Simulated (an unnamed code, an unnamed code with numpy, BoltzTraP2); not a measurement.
## BN: Seebeck coefficient, 900 K against p-type doping, fitted and tested on a withheld row

System: BN, 2 B and 2 N in the cell, space group P6_3mc. Cell as run: a = 2.555, b = 2.555, c = 4.225 Å, angles 90.0, 90.0, 120.0°, 4 atoms. From the study “Carriers in BN”.

Method: DFT PBE, scalar-relativistic, plane waves, PAW (unnamed code). Settings shared by all rows: cutoff 420 eV. Semilocal functionals usually give gaps that are too small, and light masses that are too light along with them.

Boltzmann transport in rigid bands with a constant relaxation time, without phonon drag. Mean of the diagonal.

The table, with one value held back:

| p-type doping (cm⁻³) | Seebeck coefficient, 900 K (μV/K) |
| --- | --- |
| 1.000e17 | 894.3 |
| 1.000e18 | 696.0 |
| 3.000e18 | 601.4 |
| 1.000e19 | 497.9 |
| 3.000e19 | 403.9 |
| 1.000e20 | 302.7 |
| 3.000e20 | ? |
| 1.000e21 | 133.3 |

**Question.** Fit the rows given and predict the Seebeck coefficient, 900 K at p-type doping = 3.000e20 cm⁻³.

**Law.** For a non-degenerate semiconductor the Seebeck coefficient moves by (k/e) ln 10 = 198 μV/K for each decade of carriers, a straight line in log10 n. Only rows with |S| over 200 μV/K (a picked bound, near the onset of degeneracy) and past any maximum of |S| are used. In symbols, S = c0 + c1 log10 n, with Seebeck coefficient, 900 K in μV/K.

**Fit.** Least squares on 6 rows: the means are 18.659 for log10 n and 566.033 for the value; the sums about the means are Sxx = 5.80337 and Sxy = -1145.67. So c1 = Sxy/Sxx = -197.414 and c0 = 566.033 − c1 × 18.659 = 4249.58.

| p-type doping (cm⁻³) | log10 n | computed | fit | computed − fit |
| --- | --- | --- | --- | --- |
| 1.000e17 | 17 | 894.3 | 893.54 | 0.76 |
| 1.000e18 | 18 | 696.0 | 696.13 | -0.13 |
| 3.000e18 | 18.477 | 601.4 | 601.96 | -0.56 |
| 1.000e19 | 19 | 497.9 | 498.71 | -0.81 |
| 3.000e19 | 19.477 | 403.9 | 404.55 | -0.65 |
| 1.000e20 | 20 | 302.7 | 301.30 | 1.40 |

The slope is -197 μV/K a decade, 100 % of the non-degenerate 198.

**Prediction.** At p-type doping = 3.000e20 cm⁻³, log10 n = 20.477, so the law predicts 207.13 μV/K. The computed value is 215.1 μV/K, 7.97 above the prediction (3.8 % of it). The row lies beyond the fitted rows, so this is an extrapolation. The miss is 9.8 times the rms residual of the fit, 0.81.

Wall times in the study that this comes from, which may hold more runs than are used here (unnamed code, PBE, BN, 4 atoms, cutoff 420 eV), all on 2 threads of Arm Neoverse V2, shared host:

| run | k-mesh | dense mesh | runs | wall time |
| --- | --- | --- | --- | --- |
| SCF | 9×9×4 | – | 1 | 5 s |
| cell relaxation | 12×12×6 | – | 2 | 3.5 to 4.8 s each |
| SCF | 12×12×6 | – | 1 | 1.2 s |
| SCF, dense-mesh levels and bands, from a saved state | 12×12×6 | 24×24×12 | 1 | 6.4 s |
| SCF and states at listed k-points, from a saved state | 12×12×6 | – | 1 | 2.8 s |

[Hosts, paths, dates, database ids (printed as entryN), source tags and the programs' standing remarks are cut or masked in the printed files.]
